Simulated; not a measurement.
# MoSeS (2H monolayer (Janus)): spin-orbit coupling beyond the local functionals

How far does spin-orbit coupling move the gap of MoSeS (2H monolayer (Janus))?

Method: density functionals with and without spin-orbit coupling, plane waves, PAW.

**Experimental background.**

- Gap 1.755 eV: optical gap, A-exciton transition energy from PL; photoluminescence; 77 K; monolayer (exfoliated MoSe2 monolayer thermally sulfurized at 800 C) on SiO2/Si (“Lifetime of Excitons in Janus Monolayer MoSSe Prepared from Exfoliated MoSe2”, 2021, arxiv:2112.11211).

### 1. The starting structure

The cell holds 3 atoms: 1 Mo, 1 S and 1 Se. Its edges and angles: a = 3.252 Å, b = 3.252 Å, c = 30.775 Å, α = 90.0°, β = 90.0°, γ = 120.0°. Vacuum lies along c.

Coordinates:

```cif
data_structure
_symmetry_space_group_name_H-M 'P 1'
_symmetry_Int_Tables_number 1
_cell_length_a 3.2516
_cell_length_b 3.2516
_cell_length_c 30.7751
_cell_angle_alpha 90.000
_cell_angle_beta 90.000
_cell_angle_gamma 120.000
_cell_volume 281.78
loop_
_atom_site_label
_atom_site_type_symbol
_atom_site_fract_x
_atom_site_fract_y
_atom_site_fract_z
_atom_site_occupancy
Mo1 Mo 0.33333 0.66667 0.29435 1
S2 S 0.66667 0.33333 0.34398 1
Se3 Se 0.66667 0.33333 0.23900 1
```

The structure was relaxed with PBE. The runs that relaxed it are not among those shown. The default PAW set here is soft_2. Its files were made with PBE. The Coulomb interaction is cut off across the vacuum.

### 2. HSE06, 6×6×1 mesh

This step: DFT, HSE06, plane waves, PAW.

input.yaml reads:

```yaml
crystal:
  lattice:
    - [3.2515680678, 0.0, 0.0]
    - [-1.6257840339, 2.8159405489, 0.0]
    - [0.0, 0.0, 30.7751202832]
  atoms:
    - { symbol: Mo, position: [0.3333333333, 0.6666666667, 0.2943488617] }
    - { symbol: S, position: [0.6666666667, 0.3333333333, 0.3439808437] }
    - { symbol: Se, position: [0.6666666667, 0.3333333333, 0.2390023652] }
  periodic: [true, true, false]
kpoints:
  mp_grid: { grid: [6, 6, 1] }
  band_path:
    path: [[0.0, 0.0, 0.0], [0.5, 0.0, 0.0], [0.3333333333, 0.3333333333, 0.0]]
    npoints: 1
hamiltonian:
  xc: hse06
scf:
  occupations: { method: fixed }
  n_extra_bands: 5
output:
  eigenvalues: true
```

Command:

```sh
$ dft run input.yaml --threads 3 --pin off --max-ram 92160MiB --backend cuda --events-out ev --progress --plain --runs-dir out --devices 1 --max-vram 13GiB
```

Numbers of over 12 decimals in the logs are rounded to 6 here.

Log:

```text
scf.n_extra_bands = 5 over 18 filled bands (N_el = 36.0): the run solves 23 bands
GPUs: using 1 of 1 available (devices: 1).
Engine: dft, x86_64-unknown-linux-gnu
Pseudopotentials: kind: paw
Pseudopotential: Mo, paw, valence charge 14, recommended cutoff 420 eV (normal), Mo.paw
Pseudopotential: S, paw, valence charge 6, recommended cutoff 420 eV (normal), S.paw
Pseudopotential: Se, paw, valence charge 16, recommended cutoff 420 eV (normal), Se.paw
Functional definition: HSE06
  parameter a = 0.25
  parameter omega = 0.11/bohr
  exchange = pbe_x - a*pbe_x_sr(omega) + a*exact_x_sr(omega)
  correlation = pbe_c
davidson cushion auto → on  (no smearing: the cushion is to keep the highest requested band from converging to the state above it; pin scf.eigensolver.cushion to override)
device memory: the entry about to start is reckoned to put 2.5 GiB on a device that reports 41.4 GiB free (of which the cap on the GPU budget leaves the run 13.0 GiB)
GPU FFT provider: cuFFT
GPU libraries: cuBLAS 13.8.2, cuFFT 12.4.0, cuSOLVER 12.3.4
Crystal: 3 atoms, lattice volume = 281.784 Å³
Basis set: ecut = 420 eV, 5623 PW (Γ)
Bands: 23, of which v1, the nominal top of the filled ones, is band 18 counted from 1 (17 counted from 0)
Symmetry: 6 space group operations
Space group: P3m1 (ITA 156), of the structure as read, at distance tolerance 6.6e-5 Å
k-points: 7 of 36 (time reversal used)
Non-local potential: Mo, projectors of the file, l = 0: 3, l = 1: 2, l = 2: 2, l = 3: 1
Non-local potential: S, projectors of the file, l = 0: 2, l = 1: 2, l = 2: 2
Non-local potential: Se, projectors of the file, l = 0: 2, l = 1: 2, l = 2: 3, l = 3: 1
PAW form: soft (Blöchl's): semilocal exchange-correlation on the pseudo side does not see the compensation charge
PAW frozen core: Mo, regenerated for the run's functional, and the local potential with it (the file was generated under x = pbe(κ = 0.804, μ = 0.219515), c = pbe(β = 0.066725))
PAW frozen core: S, regenerated for the run's functional, and the local potential with it (the file was generated under x = pbe(κ = 0.804, μ = 0.219515), c = pbe(β = 0.066725))
PAW frozen core: Se, regenerated for the run's functional, and the local potential with it (the file was generated under x = pbe(κ = 0.804, μ = 0.219515), c = pbe(β = 0.066725))
PAW one-centre angular grid: Mo, 590 points (default); XC on 64 Gauss nodes
PAW one-centre angular grid: S, 110 points (default); XC on 64 Gauss nodes
PAW one-centre angular grid: Se, 590 points (default); XC on 64 Gauss nodes
Initial density: superposition of atomic densities (neutral atoms: chi_scale 0, normalization atom), corrected by the library's trained network
Initial wavefunctions: pseudopotential atomic-orbital guess
GPU buffer pool allocated for 124416 grid points (all kernels)
[...]
Frozen-core exchange: fock
SCF iter   1: F=—  HF=-11333.443918 eV  |F-HF|=—  |Δ(HF+E_count)|=         —  Δρ=2.66e-5  dr2=2.33e-6  ethr=8.43e-7  ⟨swp⟩=2.4  Hψ=360  notcnv=0
preconditioner: auto → none  [insulator: Δε(μ)=2.014 eV  Ē_g=9.816 eV  n_scr=18 (ndim 8)  ℏωp=9.4 eV  f_vac=0.772]
iter 2 solved again at ethr=4.14e-10 eV; its pass at ethr=6.22e-9 eV (dr2=1.49e-7 eV) is discarded
SCF iter   2: F=—  HF=-11333.443919 eV  |F-HF|=—  |Δ(HF+E_count)|=   5.61e-7  Δρ=1.16e-5  dr2=2.40e-7  ethr=4.14e-10  ⟨swp⟩=3.0  Hψ=936  notcnv=0
SCF iter   3: F=-11333.443919 eV  HF=-11333.443919 eV  |F-HF|=1.02e-9  |Δ(HF+E_count)|=   3.54e-8  Δρ=3.61e-6  dr2=8.87e-8  ethr=4.14e-10  ⟨swp⟩=3.0  Hψ=487  notcnv=0
SCF 3 converged in 3 iterations: F = -11333.443919 eV  dr2 = 8.87e-8
hybrid outer 2: dexx = +4.833e-7 eV, tail = 2.05e-7 eV, Δε = 1.26e-3 eV (about 1.31e-4 eV left of the loop's levels)
device memory: the entry about to start is reckoned to put 1.0 GiB on a device that reports 40.2 GiB free (of which the cap on the GPU budget leaves the run 13.0 GiB)
NSCF: frozen V_eff on 3 k-points
hybrid SCF converged: 2 outer / 11 inner (+5 warm-up), last move |dexx| = 4.83e-7 eV, tail = 2.05e-7 eV
Stability not checked: this state was not tested for a lower state beside it, because the functional holds exact exchange (a hybrid, or Hartree-Fock), whose exchange loop this test does not read (fock_operator; see scf.lower_state_search)
Free energy (F): -11333.443919 eV
Frozen-core exchange: fock
Harris-Foulkes:  -11333.443919 eV  (|F-HF|=1.02e-9)
Internal energy: -11333.443919 eV  (E = F + TS)
E sigma→0 (E₀):  -11333.443919 eV
Fermi energy:    -6.071995 eV
--- Per-component energies (eV) ---
  E_band       = -1186.097083
  E_kinetic    = 663.593318
  E_local      = -82969.747054  (includes V_loc(G=0)·N_el)
  E_nonlocal   = -427.072621
  E_hartree    = 40986.346022
  E_xc         = -308.758547
  E_vxc        = -330.898396  (∫ρ·V_xc dr)
  E_exx        = -121.259805  (= α·E_x^exact, valence–valence)
  E_paw        = -5668.714050  (= ΣΔE_a)
  E_vpaw       = 147.855028  (= ΣTr[D̂ρ^β])
  E_aug_tail   = -0.000560  (compensation charges beyond the density's cutoff)
  E_ewald      = 36513.772951
  E_core_change = -1.603573  (= ΣΔE_core)
  E_smearing   = -0.000000  (= −TS)
  E_closure    = 0.000000  (closes the sum)
  Σ components = -11333.443919   (vs F -11333.443919, Δ=9.09e-12)
--- Band table (eV; the first three rows and the last of 7) ---
  k-point 0: bands = [... 14 lower, -8.2630, -7.4294, -7.4294, -6.1162, -2.5605, -2.5605, -2.2449, -2.2449, ... 1 higher]
  k-point 1: bands = [... 14 lower, -8.6712, -7.8562, -7.4150, -6.4093, -3.3248, -2.8053, -2.7763, -1.9418, ... 1 higher]
  k-point 2: bands = [... 14 lower, -9.1157, -8.0331, -7.4056, -7.1255, -3.3899, -3.3533, -2.0444, -1.2291, ... 1 higher]
  k-point 6: bands = [... 14 lower, -10.0434, -9.3586, -8.5327, -6.0720, -4.0580, -2.4982, -2.0152, -0.5200, ... 1 higher]
  the weakly bound empty levels are not read free of the cell's end (exact_exchange)
```

It took 22 s on 1 × NVIDIA H100 80GB HBM3 (shared by 6 runs) with 3 threads of AMD EPYC 7R13 (Zen 3), shared host; peak memory 1.5 GiB.

Reading the cycles: dr2 is the Hartree energy of the density residual (eV), the measure of convergence; HF is the Harris–Foulkes estimate of the energy, which meets the free energy F at convergence.

This step gave:

- gap: 2.014 eV
- valence top at: K
- conduction bottom at: K
- least direct gap: 2.014 eV
- exact-exchange fraction: 0.25

The gap is direct, at (0.333, 0.333, 0.000).

### 3. HSE06+SOC, 6×6×1 mesh

The many-body steps leave out spin-orbit coupling, so its effect is taken from a two-component run, with twice the bands.

This step: DFT, HSE06 with spin-orbit coupling, plane waves, PAW.

Edit input.yaml of step 2 so:

```diff
@@ -19,3 +19,6 @@
   occupations: { method: fixed }
-  n_extra_bands: 5
+  n_extra_bands: 10
+magnetization:
+  noncollinear: true
+  spin_orbit: true
 output:
```

Log:

```text
[...]
GPUs: using 1 of 1 available (devices: 1).
[...]
non-collinear run that drives no moment, with spin-orbit: no starting moment large enough to seed its density (crystal.atoms[].spin), no starting occupations that ask for one, no magnetisation constraint and no magnetic field, so the semilocal B_xc is pinned to zero
[...]
GPU FFT provider: cuFFT
GPU libraries: cuBLAS 13.8.2, cuFFT 12.4.0, cuSOLVER 12.3.4
Crystal: 3 atoms, lattice volume = 281.784 Å³
Basis set: ecut = 420 eV, 5623 PW (Γ)
Bands: 46, of which v1, the nominal top of the filled ones, is band 36 counted from 1 (35 counted from 0)
Symmetry: 6 space group operations + 6 with time reversal
[...]
k-points: 7 of 36 (time reversal used)
Projection manifold: j_resolved (fully-relativistic pseudo-atomic orbitals)
[...]
GPU buffer pool allocated for 124416 grid points (all kernels)
[...]
SCF iter   8: F=-11330.831470 eV  HF=-11330.831551 eV  |F-HF|=8.11e-5  |Δ(HF+E_count)|=   6.87e-5  Δρ=1.18e-4  dr2=9.21e-5  dr2_m=0.00e0 (ungated)  ethr=1.93e-6  |M|=0.00e0 ∫|m|=0.00e0 μB  |m|>n=0.0e0 m-floor=0.0e0 τ_xc=0.0e0  ⟨swp⟩=4.1  Hψ=965  notcnv=0
SCF 1 stopped early in 8 iterations: F = -11330.831470 eV  dr2 = 9.21e-5
[...]
GPU FFT provider: cuFFT
GPU libraries: cuBLAS 13.8.2, cuFFT 12.4.0, cuSOLVER 12.3.4
Projection manifold: j_resolved (fully-relativistic pseudo-atomic orbitals)
[...]
GPU buffer pool allocated for 124416 grid points (all kernels)
[...]
Frozen-core exchange: fock
SCF iter   1: F=—  HF=-11331.630541 eV  |F-HF|=—  |Δ(HF+E_count)|=         —  Δρ=5.59e-3  dr2=2.02e-1  dr2_m=0.00e0 (ungated)  ethr=2.56e-6  |M|=0.00e0 ∫|m|=0.00e0 μB  |m|>n=0.0e0 m-floor=0.0e0 τ_xc=0.0e0  β_m=0.30  ⟨swp⟩=12.4  Hψ=1670  notcnv=0
[...]
SCF iter   6: F=-11331.600505 eV  HF=-11331.600509 eV  |F-HF|=4.28e-6  |Δ(HF+E_count)|=   9.34e-6  Δρ=2.45e-5  dr2=9.21e-6  dr2_m=0.00e0 (ungated)  ethr=1.35e-7  |M|=0.00e0 ∫|m|=0.00e0 μB  |m|>n=0.0e0 m-floor=0.0e0 τ_xc=0.0e0  ⟨swp⟩=3.4  Hψ=815  notcnv=0
SCF 2 stopped early in 6 iterations: F = -11331.600505 eV  dr2 = 9.21e-6
hybrid outer 1: dexx = +9.954e-3 eV, tail = 7.19e-5 eV
GPU FFT provider: cuFFT
GPU libraries: cuBLAS 13.8.2, cuFFT 12.4.0, cuSOLVER 12.3.4
Projection manifold: j_resolved (fully-relativistic pseudo-atomic orbitals)
GPU buffer pool allocated for 124416 grid points (all kernels)
[...]
Frozen-core exchange: fock
SCF iter   1: F=—  HF=-11331.600669 eV  |F-HF|=—  |Δ(HF+E_count)|=         —  Δρ=4.36e-5  dr2=1.70e-5  dr2_m=0.00e0 (ungated)  ethr=9.98e-7  |M|=0.00e0 ∫|m|=0.00e0 μB  |m|>n=0.0e0 m-floor=0.0e0 τ_xc=0.0e0  β_m=0.30  ⟨swp⟩=2.0  Hψ=714  notcnv=0
[...]
SCF iter   4: F=-11331.600669 eV  HF=-11331.600669 eV  |F-HF|=1.79e-9  |Δ(HF+E_count)|=   3.01e-8  Δρ=5.19e-6  dr2=2.98e-8  dr2_m=0.00e0 (ungated)  ethr=5.48e-10  |M|=0.00e0 ∫|m|=0.00e0 μB  |m|>n=0.0e0 m-floor=0.0e0 τ_xc=0.0e0  ⟨swp⟩=2.1  Hψ=715  notcnv=0
SCF 3 converged in 4 iterations: F = -11331.600669 eV  dr2 = 2.98e-8
[...]
NSCF: frozen V_eff on 3 k-points
[...]
Magnetization: |M| = 0.0000 μB,  M = (+0.0000, +0.0000, +0.0000) μB
Absolute magnetization: 0.0000 μB (∫|m|)
  site 0: m = (+0.0000, +0.0000, +0.0000) μB, |m| = 0.0000 μB  (R = 1.00 Å)
  site 1: m = (+0.0000, +0.0000, +0.0000) μB, |m| = 0.0000 μB  (R = 1.00 Å)
  site 2: m = (+0.0000, +0.0000, +0.0000) μB, |m| = 0.0000 μB  (R = 1.05 Å)
Free energy (F): -11331.600669 eV
Frozen-core exchange: fock
[...]
Internal energy: -11331.600669 eV  (E = F + TS)
E sigma→0 (E₀):  -11331.600669 eV
Fermi energy:    -5.954388 eV
[...]
--- Band table (eV; the first three rows and the last of 7) ---
  k-point 0: bands = [... 32 lower, -7.3489, -7.3489, -6.1042, -6.1042, -2.6341, -2.6341, -2.5109, -2.5109, ... 6 higher]
  k-point 1: bands = [... 32 lower, -7.4545, -7.3397, -6.4134, -6.3913, -3.3308, -3.3184, -2.8644, -2.7787, ... 6 higher]
  k-point 2: bands = [... 32 lower, -7.4098, -7.3902, -7.1153, -7.1076, -3.4353, -3.3811, -3.3382, -3.3209, ... 6 higher]
  k-point 6: bands = [... 32 lower, -8.5447, -8.5181, -6.1784, -5.9544, -4.0742, -4.0419, -2.4995, -2.4865, ... 6 higher]
  the weakly bound empty levels are not read free of the cell's end (exact_exchange)
```

Wall time 40 s (1 × NVIDIA H100 80GB HBM3 (shared by 6 runs) with 3 threads); peak memory 1.9 GiB; 51 s of CPU time.

This step gave:

```
gap                     : 1.880 eV
valence top at          : K
conduction bottom at    : K
least direct gap        : 1.880 eV
exact-exchange fraction : 0.25
```

The gap stands −0.13 eV against HSE06.

### 4. Together

Times are wall times on 1 × NVIDIA H100 80GB HBM3 (shared by 6 runs) with 3 threads of AMD EPYC 7R13 (Zen 3), shared host, good to a factor of about two.

```csv
level,gap (eV),with coupling (eV),change (eV),time,with coupling
HSE06,2.01,1.88,−0.13,22 s,40 s
```

### 5. Results

```
HSE06     : 2.01 eV
HSE06+SOC : 1.88 eV
```

**Reading.** Spin-orbit coupling changes the gap by −0.13 eV and the least direct gap by −0.13 eV. Against experiment, by HSE06+SOC: the direct gap of 1.88 eV lies +0.13 eV from the measured 1.755 eV (exciton, 77 K, on SiO2/Si, 2021). An exciton line or allowed optical edge lies below the quasiparticle gap by the binding energy; a forbidden edge can push the onset above it. The computed sheet is free-standing; a substrate or cover screens it further and lowers both gap and binding, while the exciton line moves little. The lattice is static and excitons are left out.

[Paths, hosts, dates, memory and timing lines, banners, echoed tables and standing remarks are left out of the program output.]

[Logs are printed without paths, hosts, clocks, repeated set-up lines and the standing remarks that a program may print on its own settings, such as how far it seeks lower states.]

[Runs of the session that timed out or met a known fault of the program may be left out.]

[Cells called generated may have been cut or substituted from an entry of the Crystallography Open Database or the Materials Project.]

[Hosts, paths, dates, database ids (printed as entryN), source tags and the programs' standing remarks are cut or masked in the printed files.]
